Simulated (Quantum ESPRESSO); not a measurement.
**Strain and the band edges of BaO2**

Wanted: volume and shear deformation potentials of BaO2, with elastic constants from the same runs. The cell was relaxed beforehand at this level; its volume lies 18.0 % under that of the starting entry.

Main program and level: Quantum ESPRESSO 7.5; DFT LDA, scalar-relativistic, plane waves, GBRV ultrasoft pseudopotentials.

Most raw output is cut from this account.

## 1. The starting structure

The structure is orthorhombic, space group Cmmm (No. 65). Conventional cell: a = 3.909 Å, b = 6.816 Å, c = 3.460 Å, α = 90.00°, β = 90.00°, γ = 90.00°. Nearest to Ba lie 12 O at 2.71 to 3.18 Å. O has 1 O at 1.48 Å and 6 Ba at 2.71 to 3.18 Å nearest. Farther neighbours and most contacts between anions are not listed.

## 2. Ground state

The self-consistent density of the unstrained cell, on which its band runs build.

The input, scf.in:

```
 &control
    calculation='scf',
    prefix='x',
    outdir='./tmp',
    pseudo_dir='./pseudo',
    tprnfor=.true.,
    tstress=.true.,
 /
 &system
    ibrav=0,
    nat=3,
    ntyp=2,
    ecutwfc=45.0,
    ecutrho=270.0,
    occupations='fixed',
    nbnd=13,
 /
 &electrons
    conv_thr=1.0d-12,
    mixing_beta=0.7,
    electron_maxstep=100,
 /
ATOMIC_SPECIES
 Ba    137.3270  Ba.upf
 O      15.9990  O.upf
CELL_PARAMETERS angstrom
     1.954274262   -3.408227219    0.000000000
     1.954274262    3.408227219    0.000000000
     0.000000000    0.000000000    3.460118279
ATOMIC_POSITIONS crystal
 Ba     0.000000000   0.000000000   0.000000000
 O      0.391342786   0.608657214   0.500000000
 O      0.608657214   0.391342786   0.500000000
K_POINTS automatic
 8 8 6 0 0 0
```

Started as:

```console
OMP_NUM_THREADS=1 mpirun -n 4 pw.x -nk 4 -in scf.in > scf.out
```

Wall time 8.7 s (4 MPI ranks of Arm Neoverse V2, shared host); peak memory 0.09 GiB.

A gap read on the k-mesh alone can miss the band edges.

This step gave:

- free energy: -1837.1954 eV
- energy per atom: -612.3985 eV
- volume per atom: 15.36 Å³
- pressure: 0.05833 GPa
- gap on the ground-state mesh: 1.655 eV

At this level the gap is 1.66 eV on the k-mesh of the self-consistent run, which can miss the band edges.

## 3. Curvature at the band edges

Central differences along 13 directions give the curvature at each extremum. Two step lengths are used, which the caption names.

The input, bands.in:

```
 &control
  verbosity = 'high'
    calculation='bands',
    prefix='x',
    outdir='./tmp',
    pseudo_dir='./pseudo',
 /
 &system
  nbnd = 20
    ibrav=0,
    nat=3,
    ntyp=2,
    ecutwfc=45.0,
    ecutrho=270.0,
    occupations='fixed',
 /
 &electrons
  diago_full_acc = .true.
  diago_thr_init = 1.0d-9
    conv_thr=1.0d-12,
    mixing_beta=0.7,
    electron_maxstep=100,
 /
ATOMIC_SPECIES
 Ba    137.3270  Ba.upf
 O      15.9990  O.upf
CELL_PARAMETERS angstrom
     1.954274262   -3.408227219    0.000000000
     1.954274262    3.408227219    0.000000000
     0.000000000    0.000000000    3.460118279
ATOMIC_POSITIONS crystal
 Ba     0.000000000   0.000000000   0.000000000
 O      0.391342786   0.608657214   0.500000000
 O      0.608657214   0.391342786   0.500000000
K_POINTS crystal
 265
   0.000000000  0.000000000  0.000000000 1
   0.002488259  0.002488259  0.000000000 1
  -0.004339490  0.004339490  0.000000000 1
   0.000000000  0.000000000  0.004405559 1
  -0.001309018  0.004827948  0.000000000 1
   0.004827948 -0.001309018  0.000000000 1
   0.001759465  0.001759465  0.003115201 1
   0.001759465  0.001759465 -0.003115201 1
      [... 257 more points cut here ...]
```

Started as:

```console
OMP_NUM_THREADS=1 mpirun -n 4 pw.x -nk 4 -in bands.in > bands.out
```

It took 16 s on 4 MPI ranks; peak memory 0.09 GiB; 63 s of CPU time.

This step gave:

- gap: 1.656 eV
- least direct gap at the extrema: 1.83 eV

Principal masses from central differences at 0.008 and 0.03 1/Å; none where several bands meet, where no mass tensor could be fitted or where the gap at the point is too small for a parabola; 0.04 and 0.08 1/Å away from Γ, extrapolated to zero step, since the plane-wave count jumps with k. Band extrema:

```
      band  point    k1    k2    k3  valleys in the zone  degeneracy  E - E_VBM (eV)  direct gap there (eV)  m1 (m_e)  m2 (m_e)  m3 (m_e)  DOS mass of one valley (m_e)  conductivity mass (m_e)  non-parabolicity (1/eV)
conduction      Γ     0     0     0                    1           1           1.656                   1.83     0.357     0.583      1.02                         0.596                    0.545                        -
conduction      T  -0.5   0.5  -0.5                    1           1           2.468                  2.468     0.325      0.46     0.828                         0.498                    0.464                        -
conduction      S     0  -0.5     0                    2           1           2.632                  3.026      0.32     0.542     0.829                         0.524                    0.486                        -
   valence      T  -0.5   0.5  -0.5                    1           1               0                  2.468     0.462         1      6.39                          1.44                    0.904                        -
   valence      Γ     0     0     0                    1           1         -0.1745                   1.83       1.6      1.65      7.39                          2.69                      2.2                        -
```

The refined gap is 1.656 eV, within a few meV of the value on the ground-state mesh. Spin–orbit coupling is left out, and with these heavy atoms it can move the edges and change the masses.

## 4. Ground state of the strained cell: uniform, +1 %

Uniform scaling of the cell gives the volume potentials and the stiffness against it.

The cell differs from the one that the last finished run ended in (a 3.929 → 3.968 Å, b 3.929 → 3.968 Å, c 3.460 → 3.495 Å).

The input, relax.in:

```
 &control
    calculation='relax',
    prefix='x',
    outdir='./tmp',
    pseudo_dir='./pseudo',
    tprnfor=.true.,
    tstress=.true.,
    forc_conv_thr=1.5d-04,
    etot_conv_thr=1.0d-06,
    nstep=40,
 /
 &system
    ibrav=0,
    nat=3,
    ntyp=2,
    ecutwfc=45.0,
    ecutrho=270.0,
    occupations='fixed',
    nbnd=13,
 /
 &electrons
    conv_thr=1.0d-10,
    mixing_beta=0.7,
    electron_maxstep=100,
 /
 &ions
 /
ATOMIC_SPECIES
 Ba    137.3270  Ba.upf
 O      15.9990  O.upf
CELL_PARAMETERS angstrom
     1.973817005   -3.442309491    0.000000000
     1.973817005    3.442309491    0.000000000
     0.000000000    0.000000000    3.494719462
ATOMIC_POSITIONS crystal
 Ba     0.000000000   0.000000000   0.000000000
 O      0.391342786   0.608657214   0.500000000
 O      0.608657214   0.391342786   0.500000000
K_POINTS automatic
 6 6 6 0 0 0
```

Started as:

```console
OMP_NUM_THREADS=1 mpirun -n 4 pw.x -nk 4 -in relax.in > relax.out
```

Elapsed: 18 s, on 4 MPI ranks; peak memory 0.14 GiB; 72 s of CPU time.

Step by step:

| step | energy less that of the first step (eV) | largest force (eV/Å) |
| --- | --- | --- |
| 1 | 0.0000 | 0.2847 |
| 2 | -0.0019 | 0.0327 |
| 3 | -0.0019 | 0.0012 |
| 4 | -0.0019 | 0.0001 |

Final coordinates:

```
Ba O
1.0
     1.97382   -3.44231    0.00000
     1.97382    3.44231    0.00000
     0.00000    0.00000    3.49472
Ba O
1 2
Direct
  0.00000 0.00000 0.00000
  0.39230 0.60770 0.50000
  0.60770 0.39230 0.50000
```

The relaxation ends 0.6 meV an atom lower, with a largest force of 8.8e-5 eV/Å.

## 5. Strained cell: uniform, +1 %

The levels at the band extrema in this cell.

The input, bands.in:

```
 &control
  verbosity = 'high'
    calculation='bands',
    prefix='x',
    outdir='./tmp',
    pseudo_dir='./pseudo',
 /
 &system
  nbnd = 17
    ibrav=0,
    nat=3,
    ntyp=2,
    ecutwfc=45.0,
    ecutrho=270.0,
    occupations='fixed',
 /
 &electrons
  diago_full_acc = .true.
  diago_thr_init = 1.0d-9
    conv_thr=1.0d-10,
    mixing_beta=0.7,
    electron_maxstep=100,
 /
 ATOMIC_SPECIES
 Ba    137.3270  Ba.upf
 O      15.9990  O.upf
CELL_PARAMETERS angstrom
     1.973817005   -3.442309491    0.000000000
     1.973817005    3.442309491    0.000000000
     0.000000000    0.000000000    3.494719462
ATOMIC_POSITIONS crystal
 Ba     0.000000000   0.000000000   0.000000000
 O      0.392300914   0.607699086   0.500000000
 O      0.607699086   0.392300914   0.500000000
K_POINTS crystal
 2
   0.000000000  0.000000000  0.000000000 1
   0.500000000  0.500000000  0.500000000 1
```

Started as:

```console
OMP_NUM_THREADS=1 mpirun -n 4 pw.x -nk 4 -in bands.in > bands.out
```

It took 1.4 s on 4 MPI ranks; peak memory 0.14 GiB.

From the highest filled level of the list; bands 1 to 11 are filled. Levels at the listed points:

```csv
k1,k2,k3,band 9 (eV),band 10 (eV),band 11 (eV),band 12 (eV),band 13 (eV),band 14 (eV)
0,0,0,-3.249,-1.856,-0.1631,1.661,4.598,4.687
0.5,0.5,0.5,-4.8,-0.82,0,2.418,6.303,6.348
```

## 6. Ground state of the strained cell: uniform, -1 %

The opposite sign, so that central differences cancel the even orders.

The cell differs from the one that the last finished run ended in (a 3.968 → 3.889 Å, b 3.968 → 3.889 Å, c 3.495 → 3.426 Å).

relax.in, as its differences from that of step 4:

```diff
@@ -31,5 +31,5 @@
 CELL_PARAMETERS angstrom
-     1.973817005   -3.442309491    0.000000000
-     1.973817005    3.442309491    0.000000000
-     0.000000000    0.000000000    3.494719462
+     1.934731519   -3.374144947    0.000000000
+     1.934731519    3.374144947    0.000000000
+     0.000000000    0.000000000    3.425517096
 ATOMIC_POSITIONS crystal
```

Started as:

```console
OMP_NUM_THREADS=1 mpirun -n 4 pw.x -nk 4 -in relax.in > relax.out
```

It took 11 s on 4 MPI ranks; peak memory 0.14 GiB; 42 s of CPU time.

Relaxation path:

```
step  energy less that of the first step (eV)  largest force (eV/Å)
   1                                   0.0000                0.3223
   2                                  -0.0022                0.0086
   3                                  -0.0022                0.0004
```

Final coordinates:

```xyz
3
Lattice="1.9347 -3.3741 0.0000 1.9347 3.3741 0.0000 0.0000 0.0000 3.4255" Properties=species:S:1:pos:R:3 pbc="T T T"
Ba    0.0000    0.0000    0.0000
O     1.9347    0.7401    1.7128
O     1.9347   -0.7401    1.7128
```

The relaxation ends 0.7 meV an atom lower, with a largest force of 3.6e-4 eV/Å.

## 7. Strained cell: uniform, -1 %

bands.in, as its differences from that of step 5:

```diff
@@ -27,9 +27,9 @@
 CELL_PARAMETERS angstrom
-     1.973817005   -3.442309491    0.000000000
-     1.973817005    3.442309491    0.000000000
-     0.000000000    0.000000000    3.494719462
+     1.934731519   -3.374144947    0.000000000
+     1.934731519    3.374144947    0.000000000
+     0.000000000    0.000000000    3.425517096
 ATOMIC_POSITIONS crystal
  Ba     0.000000000   0.000000000   0.000000000
- O      0.392300914   0.607699086   0.500000000
- O      0.607699086   0.392300914   0.500000000
+ O      0.390332792   0.609667208   0.500000000
+ O      0.609667208   0.390332792   0.500000000
 K_POINTS crystal
```

Started as:

```console
OMP_NUM_THREADS=1 mpirun -n 4 pw.x -nk 4 -in bands.in > bands.out
```

Elapsed: 1.3 s, on 4 MPI ranks; peak memory 0.14 GiB.

From the highest filled level of the list; bands 1 to 11 are filled. Levels at the listed points:

```
 k1   k2   k3  band 9 (eV)  band 10 (eV)  band 11 (eV)  band 12 (eV)  band 13 (eV)  band 14 (eV)
  0    0    0       -3.109        -2.053       -0.1871         1.648         4.708         5.074
0.5  0.5  0.5       -4.785       -0.7983             0         2.514         6.547         6.708
```

## 8. Ground state of the strained cell: along x, +1 %

A stretch along x gives the potentials and stresses for that axis.

The cell differs from the one that the last finished run ended in (a 3.889 → 3.939 Å, b 3.889 → 3.939 Å, c 3.426 → 3.460 Å, γ 120.3 → 119.8°).

relax.in, as its differences from that of step 6:

```diff
@@ -31,5 +31,5 @@
 CELL_PARAMETERS angstrom
-     1.934731519   -3.374144947    0.000000000
-     1.934731519    3.374144947    0.000000000
-     0.000000000    0.000000000    3.425517096
+     1.973817005   -3.408227219    0.000000000
+     1.973817005    3.408227219    0.000000000
+     0.000000000    0.000000000    3.460118279
 ATOMIC_POSITIONS crystal
```

Started as:

```console
OMP_NUM_THREADS=1 mpirun -n 4 pw.x -nk 4 -in relax.in > relax.out
```

Elapsed: 7.8 s, on 4 MPI ranks; peak memory 0.14 GiB.

No atom moved by 0.005 Å in the relaxation.

## 9. Strained cell: along x, +1 %

bands.in, as its differences from that of step 7:

```diff
@@ -27,9 +27,9 @@
 CELL_PARAMETERS angstrom
-     1.934731519   -3.374144947    0.000000000
-     1.934731519    3.374144947    0.000000000
-     0.000000000    0.000000000    3.425517096
+     1.973817005   -3.408227219    0.000000000
+     1.973817005    3.408227219    0.000000000
+     0.000000000    0.000000000    3.460118279
 ATOMIC_POSITIONS crystal
  Ba     0.000000000   0.000000000   0.000000000
- O      0.390332792   0.609667208   0.500000000
- O      0.609667208   0.390332792   0.500000000
+ O      0.391315706   0.608684294   0.500000000
+ O      0.608684294   0.391315706   0.500000000
 K_POINTS crystal
```

Started as:

```console
OMP_NUM_THREADS=1 mpirun -n 4 pw.x -nk 4 -in bands.in > bands.out
```

It took 1.2 s on 4 MPI ranks; peak memory 0.14 GiB; 4.6 s of CPU time.

From the highest filled level of the list; bands 1 to 11 are filled. Levels at the listed points:

```
 k1   k2   k3  band 9 (eV)  band 10 (eV)  band 11 (eV)  band 12 (eV)  band 13 (eV)  band 14 (eV)
  0    0    0       -3.216        -1.959       -0.1563         1.637         4.671         4.787
0.5  0.5  0.5       -4.816       -0.8239             0         2.417         6.386         6.512
```

## 10. Ground state of the strained cell: along x, -1 %

The cell differs from the one that the last finished run ended in (a 3.939 → 3.919 Å, b 3.939 → 3.919 Å, γ 119.8 → 120.8°).

relax.in, as its differences from that of step 8:

```diff
@@ -31,4 +31,4 @@
 CELL_PARAMETERS angstrom
-     1.973817005   -3.408227219    0.000000000
-     1.973817005    3.408227219    0.000000000
+     1.934731519   -3.408227219    0.000000000
+     1.934731519    3.408227219    0.000000000
      0.000000000    0.000000000    3.460118279
```

Started as:

```console
OMP_NUM_THREADS=1 mpirun -n 4 pw.x -nk 4 -in relax.in > relax.out
```

Wall time 7.7 s (4 MPI ranks); peak memory 0.14 GiB.

Hardly anything moved in the relaxation; the energy changed by under 0.2 meV an atom.

## 11. Strained cell: along x, -1 %

bands.in, as its differences from that of step 9:

```diff
@@ -27,4 +27,4 @@
 CELL_PARAMETERS angstrom
-     1.973817005   -3.408227219    0.000000000
-     1.973817005    3.408227219    0.000000000
+     1.934731519   -3.408227219    0.000000000
+     1.934731519    3.408227219    0.000000000
      0.000000000    0.000000000    3.460118279
@@ -32,4 +32,4 @@
  Ba     0.000000000   0.000000000   0.000000000
- O      0.391315706   0.608684294   0.500000000
- O      0.608684294   0.391315706   0.500000000
+ O      0.391322312   0.608677688   0.500000000
+ O      0.608677688   0.391322312   0.500000000
 K_POINTS crystal
```

Started as:

```console
OMP_NUM_THREADS=1 mpirun -n 4 pw.x -nk 4 -in bands.in > bands.out
```

It took 1.4 s on 4 MPI ranks; peak memory 0.14 GiB; 5.1 s of CPU time.

From the highest filled level of the list; bands 1 to 11 are filled. Levels at the listed points:

```
 k1   k2   k3  band 9 (eV)  band 10 (eV)  band 11 (eV)  band 12 (eV)  band 13 (eV)  band 14 (eV)
  0    0    0       -3.147        -1.942       -0.1945         1.675         4.722         4.878
0.5  0.5  0.5       -4.768       -0.7978             0         2.514         6.457         6.537
```

## 12. Ground state of the strained cell: along y, +1 %

A stretch along y gives the potentials and stresses for that axis.

The cell differs from the one that the last finished run ended in (a 3.919 → 3.958 Å, b 3.919 → 3.958 Å).

relax.in, as its differences from that of step 10:

```diff
@@ -31,4 +31,4 @@
 CELL_PARAMETERS angstrom
-     1.934731519   -3.408227219    0.000000000
-     1.934731519    3.408227219    0.000000000
+     1.954274262   -3.442309491    0.000000000
+     1.954274262    3.442309491    0.000000000
      0.000000000    0.000000000    3.460118279
```

Started as:

```console
OMP_NUM_THREADS=1 mpirun -n 4 pw.x -nk 4 -in relax.in > relax.out
```

Elapsed: 14 s, on 4 MPI ranks; peak memory 0.14 GiB; 56 s of CPU time.

The relaxation ends 0.7 meV an atom lower, with a largest force of 9.1e-5 eV/Å.

## 13. Strained cell: along y, +1 %

bands.in, as its differences from that of step 11:

```diff
@@ -27,4 +27,4 @@
 CELL_PARAMETERS angstrom
-     1.934731519   -3.408227219    0.000000000
-     1.934731519    3.408227219    0.000000000
+     1.954274262   -3.442309491    0.000000000
+     1.954274262    3.442309491    0.000000000
      0.000000000    0.000000000    3.460118279
@@ -32,4 +32,4 @@
  Ba     0.000000000   0.000000000   0.000000000
- O      0.391322312   0.608677688   0.500000000
- O      0.608677688   0.391322312   0.500000000
+ O      0.392313126   0.607686874   0.500000000
+ O      0.607686874   0.392313126   0.500000000
 K_POINTS crystal
```

Started as:

```console
OMP_NUM_THREADS=1 mpirun -n 4 pw.x -nk 4 -in bands.in > bands.out
```

Wall time 1.3 s (4 MPI ranks); peak memory 0.14 GiB.

From the highest filled level of the list; bands 1 to 11 are filled. Levels at the listed points:

```csv
k1,k2,k3,band 9 (eV),band 10 (eV),band 11 (eV),band 12 (eV),band 13 (eV),band 14 (eV)
0,0,0,-3.152,-1.866,-0.1439,1.722,4.738,4.761
0.5,0.5,0.5,-4.761,-0.7796,0,2.488,6.373,6.581
```

## 14. Ground state of the strained cell: along y, -1 %

The cell differs from the one that the last finished run ended in (a 3.958 → 3.899 Å, b 3.958 → 3.899 Å, γ 120.8 → 119.8°).

relax.in, as its differences from that of step 12:

```diff
@@ -31,4 +31,4 @@
 CELL_PARAMETERS angstrom
-     1.954274262   -3.442309491    0.000000000
-     1.954274262    3.442309491    0.000000000
+     1.954274262   -3.374144947    0.000000000
+     1.954274262    3.374144947    0.000000000
      0.000000000    0.000000000    3.460118279
```

Started as:

```console
OMP_NUM_THREADS=1 mpirun -n 4 pw.x -nk 4 -in relax.in > relax.out
```

Wall time 11 s (4 MPI ranks); peak memory 0.14 GiB; 43 s of CPU time.

The relaxation ends 0.8 meV an atom lower, with a largest force of 3.7e-4 eV/Å.

## 15. Strained cell: along y, -1 %

bands.in, as its differences from that of step 13:

```diff
@@ -27,4 +27,4 @@
 CELL_PARAMETERS angstrom
-     1.954274262   -3.442309491    0.000000000
-     1.954274262    3.442309491    0.000000000
+     1.954274262   -3.374144947    0.000000000
+     1.954274262    3.374144947    0.000000000
      0.000000000    0.000000000    3.460118279
@@ -32,4 +32,4 @@
  Ba     0.000000000   0.000000000   0.000000000
- O      0.392313126   0.607686874   0.500000000
- O      0.607686874   0.392313126   0.500000000
+ O      0.390317764   0.609682236   0.500000000
+ O      0.609682236   0.390317764   0.500000000
 K_POINTS crystal
```

Started as:

```console
OMP_NUM_THREADS=1 mpirun -n 4 pw.x -nk 4 -in bands.in > bands.out
```

Wall time 1.3 s (4 MPI ranks); peak memory 0.14 GiB; 4.8 s of CPU time.

From the highest filled level of the list; bands 1 to 11 are filled. Levels at the listed points:

| k1 | k2 | k3 | band 9 (eV) | band 10 (eV) | band 11 (eV) | band 12 (eV) | band 13 (eV) | band 14 (eV) |
| --- | --- | --- | --- | --- | --- | --- | --- | --- |
| 0 | 0 | 0 | -3.213 | -2.04 | -0.2076 | 1.587 | 4.654 | 4.914 |
| 0.5 | 0.5 | 0.5 | -4.827 | -0.8438 | 0 | 2.445 | 6.468 | 6.471 |

## 16. Ground state of the strained cell: along z, +1 %

A stretch along z gives the potentials and stresses for that axis.

The cell differs from the one that the last finished run ended in (a 3.899 → 3.929 Å, b 3.899 → 3.929 Å, c 3.460 → 3.495 Å, γ 119.8 → 120.3°).

relax.in, as its differences from that of step 14:

```diff
@@ -31,5 +31,5 @@
 CELL_PARAMETERS angstrom
-     1.954274262   -3.374144947    0.000000000
-     1.954274262    3.374144947    0.000000000
-     0.000000000    0.000000000    3.460118279
+     1.954274262   -3.408227219    0.000000000
+     1.954274262    3.408227219    0.000000000
+     0.000000000    0.000000000    3.494719462
 ATOMIC_POSITIONS crystal
```

Started as:

```console
OMP_NUM_THREADS=1 mpirun -n 4 pw.x -nk 4 -in relax.in > relax.out
```

It took 8 s on 4 MPI ranks; peak memory 0.14 GiB.

## 17. Strained cell: along z, +1 %

bands.in, as its differences from that of step 15:

```diff
@@ -27,9 +27,9 @@
 CELL_PARAMETERS angstrom
-     1.954274262   -3.374144947    0.000000000
-     1.954274262    3.374144947    0.000000000
-     0.000000000    0.000000000    3.460118279
+     1.954274262   -3.408227219    0.000000000
+     1.954274262    3.408227219    0.000000000
+     0.000000000    0.000000000    3.494719462
 ATOMIC_POSITIONS crystal
  Ba     0.000000000   0.000000000   0.000000000
- O      0.390317764   0.609682236   0.500000000
- O      0.609682236   0.390317764   0.500000000
+ O      0.391311823   0.608688177   0.500000000
+ O      0.608688177   0.391311823   0.500000000
 K_POINTS crystal
```

Started as:

```console
OMP_NUM_THREADS=1 mpirun -n 4 pw.x -nk 4 -in bands.in > bands.out
```

The job ended after 1.2 s (4 MPI ranks; peak memory 0.14 GiB).

[end of part 1 of 2]

[Launcher and loader lines and one remark on files are left out of these logs.]

[Logs are printed without paths, hosts, clocks, repeated set-up lines and the standing remarks that a program may print on its own settings, such as how far it seeks lower states.]

[Hosts, paths, dates, database ids (printed as entryN), source tags and the programs' standing remarks are cut or masked in the printed files.]
